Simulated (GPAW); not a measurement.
```json
{"subject": "Quasiparticle gap of CsBr (Fm-3m) in GPAW", "lattice_ang": [[-0.0, 3.661, 3.661], [3.661, -0.0, 3.661], [3.661, 3.661, -0.0]], "atoms": [["Cs", 0.0, 0.0, 0.0], ["Br", 0.5, 0.5, 0.5]], "method": "DFT, LDA, plane waves, PAW (and 1 further level or step)", "program": "GPAW 26.7.0", "settings_of_one_run": "cutoff 450 eV, GPAW PAW setups 1.2.1 data release, 4×4×4 k-mesh, nbands 340", "cost": "3 runs, 63 s in all on 4 MPI ranks of Arm Neoverse V2, shared host (the runs of this entry)", "notes": "The cell and positions are those that the Materials Project relaxed with its own functionals (PBE, PBE+U or r2SCAN), kept fixed. This is not the form that CsBr usually takes at ambient conditions. Limits: no spin-orbit coupling. Bands and cutoff are finite, so the gap is not at the basis limit. The miss can reach some tenths of an eV and take either sign; the mesh is an error of its own.", "results": {"lda_gap": "3.94 eV, direct", "g0w0_gap_on_the_mesh": "6.38 eV", "gw_settings": "4×4×4 mesh, 153 bands, screening to 78 eV, Godby-Needs plasmon pole", "known_limits": "not at the basis limit; no spin-orbit coupling"}}
```

[Paths, hosts, dates, memory and timing lines, banners, echoed tables and standing remarks are left out of the program output.]

[Logs are printed without paths, hosts, clocks, repeated set-up lines and the standing remarks that a program may print on its own settings, such as how far it seeks lower states.]

[Runs of the session that timed out or met a known fault of the program may be left out.]

[Hosts, paths, dates, database ids (printed as entryN), source tags and the programs' standing remarks are cut or masked in the printed files.]
